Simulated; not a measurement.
# Simulated XPS, UPS and emission spectra of BaZrS3, part 2 of 3

What would valence photoemission of BaZrS3 look like, and what sets its shape? Spin–orbit coupling is left out of the bands throughout.

DFT, LDA, plane-wave PAW, default files, scalar-relativistic (the session's first sound run).

So far: Starting point; Self-consistent run, DOS and bands.

## (2) Self-consistent run, DOS and bands (continued)

Maxima picked by a test of local sharpness, so broad peaks and shoulders can be missing; peaks within 0.45 eV of a curve's cut are left out. Valence peaks, by row:

```
photon energy (eV)  binding energy (eV)  height (% of the maximum within 13 eV)  main shell  its share (%)
              21.2                2.588                                     100       Zr 4d          53.01
              21.2               0.6884                                   64.79        S 3p          73.18
               150                26.79                                   43.47       Zr 4p          79.66
               150                11.79                                   42.99       Ba 5p          50.73
               150                10.84                                   60.28        S 3s          75.45
               150                2.538                                     100        S 3p          86.12
               150               0.6384                                   93.57        S 3p          94.91
              1487                26.79                                     132       Zr 4p          85.01
              1487                11.79                                     100       Ba 5p          77.18
              1487                10.84                                   93.78        S 3s          54.59
              1487                2.538                                   37.48        S 3p          63.17
              1487               0.6384                                   29.86        S 3p          81.77
              9252                26.69                                   106.4       Zr 4p           62.1
              9252                11.79                                     100       Ba 5p          85.33
              9252                10.89                                   77.97       Ba 5p          55.97
              9252                2.588                                   5.801        S 3p          49.87
              9252               0.6884                                   4.675        S 3p          64.17
```

The intensity has structure finer than the step of the table below, so its rows give means over 1 eV, whole bins alone (the curve runs from -28.4 to 1.44 eV). Peaks (eV: height): Zr L-beta2 -11.0: 18.2, -2.7: 99.9; S K-beta -2.5: 98.9, -0.7: 100.0; S K-beta, E along x -2.5: 96.9, -0.7: 99.1; S K-beta, E along y -2.6: 99.3, -0.7: 99.9; S K-beta, E along z -2.5: 101, -0.7: 101.

Shapes are the site's partial DOS without matrix elements, which overweights lines from ligand s bands. Table of intensity by emission energy less the core level's binding energy, zero at the valence-band maximum; means over each step; values in % of the unpolarised maximum:

```
emission energy less the core level's binding energy (eV)  Zr L-beta2  S K-beta  S K-beta, E along x  S K-beta, E along y  S K-beta, E along z  S L2,3
                                                      -27       0.430     0.870                0.855                0.880                0.876   0.443
                                                      -26       0.457     0.654                0.642                0.660                0.661   0.283
                                                      -25       0.418     0.307                0.302                0.309                0.310   0.149
                                                      -24       0.410     0.193                0.190                0.194                0.194   0.128
                                                      -23       0.435     0.156                0.154                0.156                0.157   0.134
                                                      -22       0.481     0.145                0.144                0.146                0.146   0.152
                                                      -21       0.546     0.146                0.145                0.147                0.147   0.180
                                                      -20       0.632     0.154                0.154                0.155                0.155   0.220
                                                      -19       0.747     0.168                0.168                0.169                0.169   0.279
                                                      -18       0.906     0.188                0.188                0.189                0.189   0.367
                                                      -17        1.14     0.216                0.215                0.216                0.217   0.507
                                                      -16        1.50     0.255                0.254                0.255                0.256   0.752
                                                      -15        2.12     0.316                0.315                0.316                0.317    1.24
                                                      -14        3.38     0.435                0.433                0.434                0.437    2.55
                                                      -13        6.38     0.814                0.811                0.814                0.816    9.88
                                                      -12        12.3      1.73                 1.73                 1.70                 1.78    34.9
                                                      -11        17.4      1.44                 1.41                 1.43                 1.48    77.5
                                                      -10        12.2      1.00                0.983                 1.01                 1.01    29.7
                                                       -9        6.95     0.992                0.986                0.995                0.994    4.69
                                                       -8        5.80      1.28                 1.28                 1.29                 1.28    1.90
                                                       -7        6.80      1.89                 1.88                 1.89                 1.88    1.04
                                                       -6        10.3      3.21                 3.20                 3.23                 3.20   0.671
                                                       -5        20.2      7.49                 7.48                 7.59                 7.40   0.498
                                                       -4        49.9      30.5                 30.4                 30.9                 30.1   0.972
                                                       -3        92.5      78.0                 77.1                 78.2                 78.6    1.56
                                                       -2        83.3      82.4                 82.6                 82.1                 82.4    1.53
                                                       -1        50.6      88.6                 89.1                 88.3                 88.4    1.70
                                                        0        25.2      52.7                 52.6                 52.9                 52.5   0.523
```

Table of broadened DOS, unweighted empty DOS by E, zero at the valence-band maximum; read off at these points:

```
E (eV)  broadened DOS, unweighted empty DOS (states/eV/cell)
 -0.96                                                     0
 -0.66                                                     0
 -0.36                                                     0
 -0.06                                                     0
  0.04                                                     0
  0.24                                                1.6e-4
  0.54                                                0.0168
  0.84                                                 0.374
  1.14                                                  2.15
  1.44                                                  4.74
  1.74                                                  6.80
  2.04                                                  9.18
  2.24                                                  12.0
  2.54                                                  17.2
  2.74                                                  18.2
  2.84                                                  17.5
  3.14                                                  10.7
  3.44                                                  3.66
  3.74                                                  6.85
  4.04                                                  12.8
  4.34                                                  14.3
  4.64                                                  17.4
  4.94                                                  21.5
  5.24                                                  22.7
```

The spectra weight each projected shell by its atomic cross section (Dirac–Hartree–Slater) and angular factor, for unpolarised light with the analyser at 54.7° from the beam. Broadening, on top of any smearing of the DOS itself: a Gaussian of 0.45 eV and a Lorentzian of 0.05 eV plus 0.05 times the binding energy (full widths), Fermi edge at 300 K. Curves are cut 10 eV under the photon energy, above any shell that the free atom's threshold puts out of reach, or at the lower edge of the window: 9.7 eV at 21.2 eV, 28.4 eV at 150 eV, 28.4 eV at 1486.7 eV and 28.4 eV at 9251.7 eV. A star in tables and legends marks shells that hold the states left over by the projection (1.0 % of the filled ones), a stand-in for orbitals that the files don't project on. Dipole terms alone, which is rough above 3 keV; no background, satellites or final-state effects.

Share of each shell in the spectrum's area (%), by photon energy:

```
shell  21.2 eV  150 eV  1486.7 eV  9251.7 eV
Ba 5s      0.0     4.0        7.8       19.7
Ba 5p      0.0     8.2       22.7       33.1
 S 3s      0.0    16.6       14.7       12.6
 S 3p     52.8    49.3       10.7        1.7
Zr 4p      0.0    15.2       38.7       31.0
Zr 4d     45.5     6.3        4.5        0.6
```

At this lattice the functional leaves a pressure of -4.7 GPa, which narrows the bands against the functional's own equilibrium.

## (3) With PBEsol

This step: DFT, PBEsol, plane-wave PAW, default files, scalar-relativistic.

The run is repeated with PBEsol on the same cell, to see how much the levels hang on the functional.

The input, input.yaml:

```yaml
crystal:
  lattice:
    - [7.13448881, 0.0, 0.0]
    - [0.0, 10.04182376, 0.0]
    - [0.0, 0.0, 7.0635613]
  atoms:
    - { symbol: Ba, position: [0.95697275, 0.75, 0.99124992] }
    - { symbol: Ba, position: [0.54302725, 0.25, 0.49124992] }
    - { symbol: Ba, position: [0.45697275, 0.75, 0.50875008] }
    - { symbol: Ba, position: [0.04302725, 0.25, 0.00875008] }
    - { symbol: Zr, position: [0.0, 0.5, 0.5] }
    - { symbol: Zr, position: [0.5, 0.5, 0.0] }
    - { symbol: Zr, position: [0.5, 0.0, 0.0] }
    - { symbol: Zr, position: [0.0, 0.0, 0.5] }
    - { symbol: S, position: [0.21325579, 0.53182143, 0.78661805] }
    - { symbol: S, position: [0.28674421, 0.46817857, 0.28661805] }
    - { symbol: S, position: [0.71325579, 0.96817857, 0.71338195] }
    - { symbol: S, position: [0.78674421, 0.03182143, 0.21338195] }
    - { symbol: S, position: [0.78674421, 0.46817857, 0.21338195] }
    - { symbol: S, position: [0.71325579, 0.53182143, 0.71338195] }
    - { symbol: S, position: [0.28674421, 0.03182143, 0.28661805] }
    - { symbol: S, position: [0.21325579, 0.96817857, 0.78661805] }
    - { symbol: S, position: [0.00584184, 0.75, 0.43910274] }
    - { symbol: S, position: [0.49415816, 0.25, 0.93910274] }
    - { symbol: S, position: [0.50584184, 0.75, 0.06089726] }
    - { symbol: S, position: [0.99415816, 0.25, 0.56089726] }
kpoints:
  mp_grid: { grid: [4, 2, 4] }
  band_path:
    path:
      - [0.0, 0.0, 0.0]
      - [0.5, 0.0, 0.0]
      - [0.5, 0.5, 0.0]
      - [0.0, 0.5, 0.0]
      - [0.0, 0.0, 0.0]
      - [0.0, 0.0, 0.5]
      - [0.5, 0.0, 0.5]
      - [0.5, 0.5, 0.5]
      - [0.0, 0.5, 0.5]
      - [0.0, 0.0, 0.5]
    npoints: 6
scf:
  occupations: { method: fermi_dirac, width: 0.02 }
  n_extra_bands: 40
hamiltonian:
  xc: pbesol
  pseudopotentials: { kind: paw }
output:
  forces: true
  stress: true
  dos:
    projected:
      site_lists:
        Ba1: [0, 1, 2, 3]
        Zr5: [4, 5, 6, 7]
        S9: [8, 9, 10, 11, 12, 13, 14, 15]
        S17: [16, 17, 18, 19]
    de: 0.05
    e_range: [-36, 12]
    nscf_kmesh: { grid: [6, 4, 6] }
  fatbands: true
```

Launch:

```bash
$ dft run input.yaml --threads 4 --pin off --max-ram 8192MiB --backend cpu --events-out ev --progress --plain --runs-dir out
```

Numbers of over 12 decimals in the logs are rounded to 6 here.

Output:

```text
[...]
Crystal: 20 atoms, lattice volume = 506.057 Å³
Basis set: ecut = 420 eV, 9901 PW (Γ), exchange–correlation on 96×144×96 points (8 copies of the dense FFT grid, shifted against one another)
Bands: 120, of which v1, the nominal top of the filled ones, is band 80 counted from 1 (79 counted from 0)
Symmetry: 8 space group operations
[...]
k-points: 18 of 32
[...]
SCF iter   1: F=—  HF=-50621.521454 eV  |F-HF|=—  |Δ(HF+E_count)|=         —  Δρ=5.40e-3  dr2=2.77e-1  ethr=1.77e-3  ⟨swp⟩=6.1  Hψ=9802  notcnv=0  defer=328
[...]
SCF iter   6: F=-50621.458091 eV  HF=-50621.458091 eV  |F-HF|=4.40e-8  |Δ(HF+E_count)|=   1.69e-6  Δρ=3.88e-6  dr2=8.57e-8  ethr=6.25e-11  ⟨swp⟩=12.2  Hψ=14828  notcnv=0
SCF 1 converged in 6 iterations: F = -50621.458091 eV  dr2 = 8.57e-8
[...]
NSCF: frozen V_eff on 55 k-points
[...]
SCF converged after 6 iterations
Free energy (F): -50621.458091 eV
[...]
Internal energy: -50621.458091 eV  (E = F + TS)
E sigma→0 (E₀):  -50621.458091 eV
Fermi energy:    7.607132 eV
[...]
--- Forces (eV/Å), atoms counted from 1 ---
  atom   1  Ba    -0.08383857    -0.00000000    -0.00875590
  atom   2  Ba     0.08383857     0.00000000    -0.00875590
  atom   3  Ba    -0.08383857    -0.00000000     0.00875590
  atom   4  Ba     0.08383857     0.00000000     0.00875590
  atom   5  Zr     0.00000000     0.00000000    -0.00000000
  atom   6  Zr     0.00000000     0.00000000     0.00000000
  atom   7  Zr     0.00000000     0.00000000    -0.00000000
  atom   8  Zr     0.00000000     0.00000000    -0.00000000
  atom   9  S     -0.01234827     0.02056404    -0.00562370
  atom  10  S      0.01234827    -0.02056404    -0.00562370
  atom  11  S     -0.01234827    -0.02056404     0.00562370
  atom  12  S      0.01234827     0.02056404     0.00562370
  atom  13  S      0.01234827    -0.02056404     0.00562370
  atom  14  S     -0.01234827     0.02056404     0.00562370
  atom  15  S      0.01234827     0.02056404    -0.00562370
  atom  16  S     -0.01234827    -0.02056404    -0.00562370
  atom  17  S      0.04702148    -0.00000000    -0.01664818
  atom  18  S     -0.04702148    -0.00000000    -0.01664818
  atom  19  S      0.04702148     0.00000000     0.01664818
  atom  20  S     -0.04702148    -0.00000000     0.01664818
  max |Σ_I F_I| component: 2.08e-17 eV/Å
--- Stress (GPa, compression-positive) ---
       -2.890351       0.000000       0.000000
        0.000000      -2.875332       0.000000
        0.000000       0.000000      -2.949648
  P = ⅓ Tr σ = -2.9051 GPa (-29.051 kbar)
--- Band table (eV; the first three rows and the last of 18) ---
  k-point 0: bands = [... 76 lower, 6.9848, 7.0626, 7.0993, 7.1259, 8.0757, 8.1605, 8.2177, 8.3386, ... 36 higher]
  k-point 1: bands = [... 76 lower, 6.8565, 6.9434, 6.9705, 6.9964, 8.4649, 8.5252, 8.6717, 8.8197, ... 36 higher]
  k-point 2: bands = [... 76 lower, 6.6534, 6.6534, 6.8369, 6.8369, 9.1587, 9.1587, 9.2570, 9.2570, ... 36 higher]
  k-point 17: bands = [... 76 lower, 6.7660, 6.7660, 6.7660, 6.7660, 9.2527, 9.2527, 9.2527, 9.2527, ... 36 higher]
```

It took 2.4 min on 4 threads of Arm Neoverse V2, shared host; peak memory 2.5 GiB.

Numbers from this step:

```yaml
free_energy: -50621.4581 eV
fermi_energy: 7.607 eV
pressure: -2.905 GPa
gap_on_the_k_mesh: 0.9498 eV
share_of_occupied_states_in_no_projected_shell: 0.0096 of the occupied states in the window
gap_on_the_path: 0.9498 eV
least_direct_gap_on_the_path: 0.9498 eV
```

Electronic bands along the path, in eV, zero at the valence-band maximum; v1 is the highest filled band, c1 the lowest empty one:

```
  point     v4     v3     v2     v1    c1    c2    c3    c4
      Γ  -0.14  -0.06  -0.03   0.00  0.95  1.03  1.09  1.21
halfway  -0.31  -0.20  -0.13  -0.10  1.37  1.39  1.66  1.72
      X  -0.52  -0.52  -0.25  -0.25  1.99  1.99  2.14  2.14
halfway  -0.48  -0.48  -0.27  -0.27  2.06  2.06  2.19  2.19
      S  -0.34  -0.34  -0.34  -0.34  2.35  2.35  2.35  2.35
halfway  -0.35  -0.35  -0.22  -0.22  1.68  1.68  2.11  2.11
      Y  -0.26  -0.26  -0.17  -0.17  1.12  1.12  2.00  2.00
halfway  -0.23  -0.18  -0.17  -0.10  1.10  1.11  1.32  1.45
      Γ  -0.14  -0.06  -0.03   0.00  0.95  1.03  1.09  1.21
halfway  -0.27  -0.18  -0.15  -0.13  1.34  1.40  1.55  1.69
      Z  -0.47  -0.47  -0.29  -0.29  2.03  2.03  2.13  2.13
halfway  -0.59  -0.59  -0.10  -0.10  1.42  1.42  2.52  2.52
      U  -0.37  -0.37  -0.03  -0.03  1.07  1.07  2.47  2.47
halfway  -0.63  -0.63  -0.08  -0.08  1.44  1.44  2.52  2.52
      R  -0.36  -0.36  -0.36  -0.36  2.13  2.13  2.13  2.13
halfway  -0.42  -0.42  -0.28  -0.28  2.15  2.15  2.20  2.20
      T  -0.36  -0.36  -0.30  -0.30  2.31  2.31  2.32  2.32
halfway  -0.43  -0.43  -0.28  -0.28  2.11  2.11  2.17  2.17
      Z  -0.47  -0.47  -0.29  -0.29  2.03  2.03  2.13  2.13
```

Of the projections kept (Ba s, Ba p, Zr s, Zr d, S s, S p, not projected), the largest for each band there; the rest of the weight can lie on other orbitals:

```
point        v4        v3        v2        v1         c1         c2         c3         c4
    Γ  S p 0.89  S p 0.97  S p 0.98  S p 0.98  Zr d 0.92  Zr d 0.86  Zr d 0.87  Zr d 0.93
    X  S p 0.92  S p 0.92  S p 0.93  S p 0.93  Zr d 0.70  Zr d 0.70  Zr d 0.73  Zr d 0.73
    S  S p 0.94  S p 0.94  S p 0.94  S p 0.94  Zr d 0.70  Zr d 0.70  Zr d 0.70  Zr d 0.70
    Y  S p 0.95  S p 0.95  S p 0.93  S p 0.93  Zr d 0.92  Zr d 0.92  Zr d 0.69  Zr d 0.69
    Γ  S p 0.89  S p 0.97  S p 0.98  S p 0.98  Zr d 0.92  Zr d 0.86  Zr d 0.87  Zr d 0.93
    Z  S p 0.92  S p 0.92  S p 0.93  S p 0.93  Zr d 0.72  Zr d 0.72  Zr d 0.71  Zr d 0.71
```

Side by side:

```
                         quantity  this run  base run  difference
             gap on the path (eV)    0.9498    0.9063      0.0435
least direct gap on the path (eV)    0.9498    0.9063      0.0435
           gap on the k-mesh (eV)   0.94981   0.90630      0.0435
```

One result that differs is the gap on the k-mesh, 0.950 eV against 0.906 eV.

At this level the gap is 0.95 eV on the path.

(Part 2 of 3 ends here.)

[Logs are printed without paths, hosts, clocks, repeated set-up lines and the standing remarks that a program may print on its own settings, such as how far it seeks lower states.]

[Hosts, paths, dates, database ids (printed as entryN), source tags and the programs' standing remarks are cut or masked in the printed files.]

[Maps of the electrostatic potential energy from the program leave out the sawtooth potential of an applied field or a dipole correction, so their vacuum need not be flat; work functions include it.]

[Peak lists hold at most the 14 tallest peaks of each spectrum; further lines can be left out.]
